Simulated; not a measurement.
# Te_O (0) in a 96-atom cell of SiO2 (P4_2/mnm), part 2 of 2

How does the lattice of SiO2 (P4_2/mnm) respond to Te_O at charge 0, and which states lie at the filling edge? The model is a cell of 96 host atoms with 1 O taken out and 1 Te put in.

Plane-wave PAW DFT, r2SCAN; relaxation and single points of a defect supercell.

So far: Starting point; Geometry, r2SCAN.

## 3. Levels and charges at this geometry

Level of this step: plane-wave PAW DFT, r2SCAN; single point of a neutral defect supercell on the structure relaxed with r2SCAN; PAW set soft_1.

The relaxed structure is kept and the sampling changed to a 2×2×2 shifted mesh. This run also reports how far each state near the gap is spread.

The sampling is now a 2×2×2 shifted mesh.

File q0.point/input.yaml:

```yaml
crystal:
  checkpoint: "../q0.relax.run"
  host: checkpoint
basis:
  ecutwfc: 500
  xc_grid: 2
hamiltonian:
  xc: r2scan
  pseudopotentials: { kind: paw, paw: { folder: soft_1 } }
kpoints:
  mp_grid: { grid: [2, 2, 2], shift: [0.5, 0.5, 0.5] }
scf:
  occupations: { method: fermi_dirac, width: 0.01 }
  max_iter: 60
output:
  forces: true
  eigenvalues: true
  charged_corrections:
    epsilon: [3.41, 3.41, 3.58]
    static_epsilon: [11.6, 11.6, 9.01]
    defect_position: [0.528052, 0.721948, 0.375]
  eigenstates: { localisation: true }
  populations: true
  band_densities: [{ bands: [v1, v1] }, { bands: [c1, c1] }]
  write_density: true
  write_potential: true
  volumetric_format: npy
checkpoint:
  read: "../q0.relax.run"
  write: "../q0.point.run"
  compress: false
  write_wavefunctions: false
  write_every: 100000
```

Launch:

```
dft run input.yaml --threads 8 --pin off --max-ram 22609MiB --backend cpu --events-out ev --progress --plain --runs-dir out
```

Numbers of over 12 decimals in the logs are rounded to 6 here.

Log:

```text
[...]
crystal.checkpoint: the structure is that of <dir>, a `relax` run, at its step 9: its result, under r2scan at a charge of 0 e; 96 atoms read, 0 with a starting moment; crystal.structure_sha256 for this input is
[...]
Crystal: 96 atoms, lattice volume = 747.688 Å³
Basis set: ecut = 500 eV, 18959 PW (Γ), exchange–correlation on 150×150×180 points (8 copies of the dense FFT grid, shifted against one another)
Bands: 357, of which v1, the nominal top of the filled ones, is band 261 counted from 1 (260 counted from 0)
Symmetry: 1 space group operations
[...]
k-points: 4 of 8 (time reversal used)
[...]
SCF iter   5: F=-63360.166304 eV  HF=-63360.166304 eV  |F-HF|=2.70e-8  |Δ(HF+E_count)|=   1.75e-7  Δρ=4.36e-6  dr2=8.95e-8  dr2_τ=1.33e-8  ethr=1.92e-11  ⟨swp⟩=20.5  Hψ=12795  notcnv=0
SCF 1 converged in 5 iterations: F = -63360.166304 eV  dr2 = 8.95e-8
[...]
SCF converged after 5 iterations
Free energy (F): -63360.166304 eV
[...]
Internal energy: -63360.166304 eV  (E = F + TS)
E sigma→0 (E₀):  -63360.166304 eV
Fermi energy:    15.307364 eV
[...]
--- Forces (eV/Å), atoms counted from 1 ---
  atom   1  Si    -0.00020432     0.00131325     0.00170046
  atom   2  Si    -0.00151232     0.00103372    -0.00264610
  [... 25 atoms left out ...]
  atom  28  Si    -0.00986948    -0.00187781     0.00834620
  [... 15 atoms left out ...]
  atom  44  O      0.03931488     0.07803408     0.00399641
  [... 10 atoms left out ...]
  atom  55  O      0.01773128     0.01476811     0.00097253
  [... 18 atoms left out ...]
  atom  74  Si     0.00827897    -0.00083808    -0.00013220
  [... 3 atoms left out ...]
  atom  78  O     -0.02343458    -0.02095758    -0.00045127
  atom  79  O      0.02874860     0.02855321     0.00866264
  [... 1 atom left out ...]
  atom  81  Te     0.00291342    -0.02705094     0.00706723
  [... 1 atom left out ...]
  atom  83  O     -0.01303593     0.00251896    -0.00283522
  [... 1 atom left out ...]
  atom  85  Si     0.00367409     0.00551829    -0.00645256
  [... 3 atoms left out ...]
  atom  89  O     -0.03951056    -0.03128867    -0.01000190
  [... 7 atoms left out ...]
  max |Σ_I F_I| component: 5.75e-3 eV/Å
--- Band table (eV) ---
[...]
[... further k-points left out ...]
--- Löwdin populations: 96 sites ---
  site symbol       q [e]
     0     Si      2.3334
     1     Si      2.3257
  [... 25 atoms left out ...]
    27     Si      2.6110
  [... 15 atoms left out ...]
    43      O      6.7367
  [... 10 atoms left out ...]
    54      O      6.7366
  [... 18 atoms left out ...]
    73     Si      2.6438
  [... 3 atoms left out ...]
    77      O      6.7325
    78      O      6.7796
  [... 1 atom left out ...]
    80     Te     15.4109
  [... 1 atom left out ...]
    82      O      6.7415
  [... 1 atom left out ...]
    84     Si      2.6440
  [... 3 atoms left out ...]
    88      O      6.7325
  [... 7 atoms left out ...]
  spilling = 0.012050 (of n_electrons = 522.000000)
--- Band densities, each state counted as filled ---
  window                                       electrons  max residual (eV)  cut levels
  bands: [v1, v1]                               2.000000             1.2e-9           0
  bands: [c1, c1]                               2.000000             4.8e-4           0
```

The job ended after 80 s (8 threads of Arm Neoverse V2, shared host; peak memory 6.3 GiB; 10 min of CPU time).

Under r2SCAN at a 2×2×2 shifted mesh the largest force component on this structure is 0.08 eV/Å.

From eigenstates.tsv, first k-point; energies on the run's zero. The participation number counts the atoms that a state is spread over, of 96; bands count from 0.

```csv
spin,band,energy (eV),occupation,participation,largest share on,share
both,255,9.710,2.00,39.9,O33,0.06
both,256,9.818,2.00,39.1,O80,0.05
both,257,10.343,2.00,56.8,O36,0.04
both,258,11.429,2.00,10.1,Te81,0.21
both,259,11.694,2.00,8.5,Te81,0.27
both,260,13.198,2.00,4.3,Te81,0.46
both,261,17.413,0.00,75.9,Si28,0.04
both,262,18.067,0.00,17.1,Si28,0.17
both,263,18.215,0.00,13.0,Te81,0.19
both,264,18.351,0.00,65.1,Si85,0.04
both,265,18.753,0.00,60.9,Si51,0.05
```

Under r2SCAN at the first k-point of a 2×2×2 shifted mesh, the highest filled state is spread over 4 of 96 atoms, and the lowest empty one, 4.21 eV above it, is spread over 76 of 96 atoms.

Löwdin populations of the atoms near the centre, and their excess over far atoms of the same element, which can also hold differences between inequivalent host sites (the log counts sites from 0):

```
atom  distance from the centre (Å)  electrons  excess
Te81                          0.49     15.411       -
Si85                          2.01      2.644   0.307
Si74                          2.01      2.644   0.307
Si28                          2.22      2.611   0.274
 O83                          2.43      6.741   0.006
 O89                          2.62      6.732  -0.003
 O78                          2.62      6.732  -0.003
 O55                          2.69      6.737   0.001
```

Smooth density of the highest filled band in the ab plane at fractional z = 0.375, through the centre, with atoms of Si and O and Te within 0.45 Å of it.

Ten steps, logarithmic in the rise over the least value, from '_' (0.00 Å⁻³) to '@' (0.18 Å⁻³), each cell a mean:
```
______________________..++####==________________________
________________......::::--==::________________________
________....____....--++**++==--::..____________________
______..::--......::==**######**++--..__::..__::..______
______..::==--++==..::==**##%%%%##**==..++++::----..____
....____..::==##**..==++::##@@%%%%%%**--++##====--..__..
--::..______::++==::**%%**##@@%%%%%%##++--==::::::..__..
..__________....__::**%%@@****++**####++::______________
__________________::++##%%%%##++--====--..______________
____________________::==**####++--......::..____________
______________________..::----::::..__--++==..__________
______________________--**%%%%==______..====..__________
______________________..==%%%%==..______::==::..________
______________________..--**%%++..______..::::::________
______________________::==****++--..________....________
________________________::====--::..____________________
____________________________....________________________
__________________________::++++::______________________
__________________________..++++::______________________
__________________________..--==::______________________
______________________......::::::______________________
______________________::----::....______________________
______________________..==++==..________________________
________________________--**==__________________________
```
Columns run along a (9.9 Å), rows up along b (9.9 Å). Atoms in or near the plane, at fractional coordinates: Si at (0.38, 0.37), O at (0.25, 0.25), O at (0.00, 0.00), O at (0.02, 0.23), O at (0.21, 0.04), Si at (0.34, 0.91), O at (0.22, 0.76), O at (0.01, 0.50), O at (0.03, 0.72), O at (0.22, 0.53), Si at (0.88, 0.37), O at (0.75, 0.25), O at (0.49, 0.02), O at (0.53, 0.22) and more.

Smooth density of the lowest empty band in the ab plane at fractional z = 0.375, through the centre, with atoms of Si and O and Te within 0.45 Å of it.

Ten steps, logarithmic in the rise over the least value, from '0' (0.00 Å⁻³) to '9' (0.12 Å⁻³), each cell a mean:
```
3201123345543531110121122124
2100013677764232100001232211
0000013699986223321001222221
1000135479997245532000112222
1100147756875367653112211221
2421225762334567753113541111
4641343233345405641112431111
2431344212345345311222210000
0111232211233223332223321000
1111122100111135652452221000
1121145420012235652897121012
3121035421113554552897022145
3211011112313685332353244235
2111101234332365212101344311
0000000233332122101001333221
1000001123333200000011122222
1000013431333110000134212222
3321113441121133101134311112
5641221231000245301112210002
3431232110000134211221100001
1112332110000001111111100000
1223443100011012210221000000
1121367611124323321553000011
2111268613326622321453111034
```
Columns run along a (9.9 Å), rows up along b (9.9 Å). Atoms in or near the plane, at fractional coordinates: Si at (0.38, 0.37), O at (0.25, 0.25), O at (0.00, 0.00), O at (0.02, 0.23), O at (0.21, 0.04), Si at (0.34, 0.91), O at (0.22, 0.76), O at (0.01, 0.50), O at (0.03, 0.72), O at (0.22, 0.53), Si at (0.88, 0.37), O at (0.75, 0.25), O at (0.49, 0.02), O at (0.53, 0.22) and more.

Valence density in the ab plane at fractional z = 0.375, through the centre, with atoms of Si and O and Te within 0.45 Å of it. It is the smooth field of the valence electrons, not physical close to the nuclei.

Values in units of 1e0 e/Å³, 13 rows by 16 columns, each cell a mean:
```
3.0 0.4 0.2 0.7 0.8 0.3 0.6 2.2 1.8 0.3 0.2 1.2 1.4 0.5 0.6 2.9
0.4 0.1 0.2 0.5 0.5 0.3 0.5 0.5 0.3 0.1 0.1 0.2 0.5 0.3 0.2 0.4
1.4 0.4 0.5 3.1 2.8 0.6 0.8 1.6 1.0 0.3 0.2 1.4 3.6 1.4 0.4 1.0
6.2 2.3 0.4 1.4 1.8 0.5 0.7 5.8 6.7 0.9 0.4 0.9 3.1 1.5 0.3 1.7
1.5 1.0 0.4 0.5 0.3 0.1 0.2 1.3 2.4 0.8 0.4 0.4 0.4 0.2 0.1 0.3
0.7 0.3 1.2 4.2 1.9 0.2 0.2 0.4 0.5 0.3 0.7 3.1 2.1 0.3 0.3 0.9
3.7 0.5 0.7 3.6 2.8 0.5 0.5 3.0 3.0 0.4 0.5 3.5 3.9 0.7 0.6 3.8
1.4 0.3 0.1 0.3 0.5 0.3 0.4 1.8 2.5 0.5 0.1 0.3 0.6 0.4 0.3 1.1
0.4 0.1 0.2 1.0 1.5 0.6 0.2 0.5 0.4 0.2 0.2 0.8 1.3 0.5 0.2 0.5
4.7 1.4 0.3 2.2 4.9 1.4 0.3 1.4 4.1 1.5 0.3 2.0 4.8 1.5 0.4 1.8
3.8 1.8 0.4 0.5 1.0 0.5 0.1 0.8 4.3 2.4 0.4 0.5 1.1 0.5 0.1 0.8
0.4 0.4 1.3 2.3 0.6 0.1 0.2 0.5 0.5 0.5 0.7 1.3 0.5 0.1 0.1 0.3
2.1 0.4 1.8 5.9 2.3 0.4 1.0 4.0 2.2 0.4 1.3 5.8 3.1 0.3 0.6 3.1
```
Columns run along a (9.9 Å), rows up along b (9.9 Å). Atoms in or near the plane, at fractional coordinates: Si at (0.38, 0.37), O at (0.25, 0.25), O at (0.00, 0.00), O at (0.02, 0.23), O at (0.21, 0.04), Si at (0.34, 0.91), O at (0.22, 0.76), O at (0.01, 0.50), O at (0.03, 0.72), O at (0.22, 0.53), Si at (0.88, 0.37), O at (0.75, 0.25), O at (0.49, 0.02), O at (0.53, 0.22) and more.

## 4. Outcome

| Quantity | Value |
| --- | --- |
| charge | 0 |
| total moment | none, the run has no spin polarisation |
| energy gained in the first finished relaxation of this state as set up | 17.32 eV, from the randomly displaced start |
| largest displacement from the ideal sites | 0.49 Å |
| neighbours of Te81 | Si 2.17, Si 2.20, Si 2.20, O 2.48, O 2.48, O 2.51, O 2.51 Å |
| move of Te81 off its site | 0.49 Å |
| highest filled state at the first k-point | spread over 4 of 96 atoms |
| lowest empty state at the first k-point | 4.21 eV above it, spread over 76 of 96 atoms |

**Reading.** At charge 0 the cell relaxes by 17.32 eV from its start (a figure that depends in part on that start) in its first finished relaxation; after the last one (r2SCAN) atoms stand up to 0.49 Å from the ideal sites; at the first k-point the highest filled state is spread over 4 of 96 atoms and the lowest empty one lies 4.21 eV above it. place-levels (r2SCAN) holds charge 0 at 0 μB, and puts (+1/0) at 2.71 eV and (0/−1) at 6.75 eV above the valence top, with a gap of 6.53 eV. The energy fell by 17.318 eV from the randomly displaced start; against the sites as typed, Te81 ends farthest off, by 0.49 Å. Limits: r2SCAN makes the gap too small and tends to spread out bound carriers; spin–orbit coupling, which can matter with heavy atoms, is left out.

[Logs are printed without paths, hosts, clocks, repeated set-up lines and the standing remarks that a program may print on its own settings, such as how far it seeks lower states.]

[Hosts, paths, dates, database ids (printed as entryN), source tags and the programs' standing remarks are cut or masked in the printed files.]

[A defect's name tells the site on which it was built; relaxed atoms can leave that site.]

[For some hosts the program warned that the k-mesh of the response run may be too coarse for force constants and the static dielectric constant; such warnings are not shown here.]
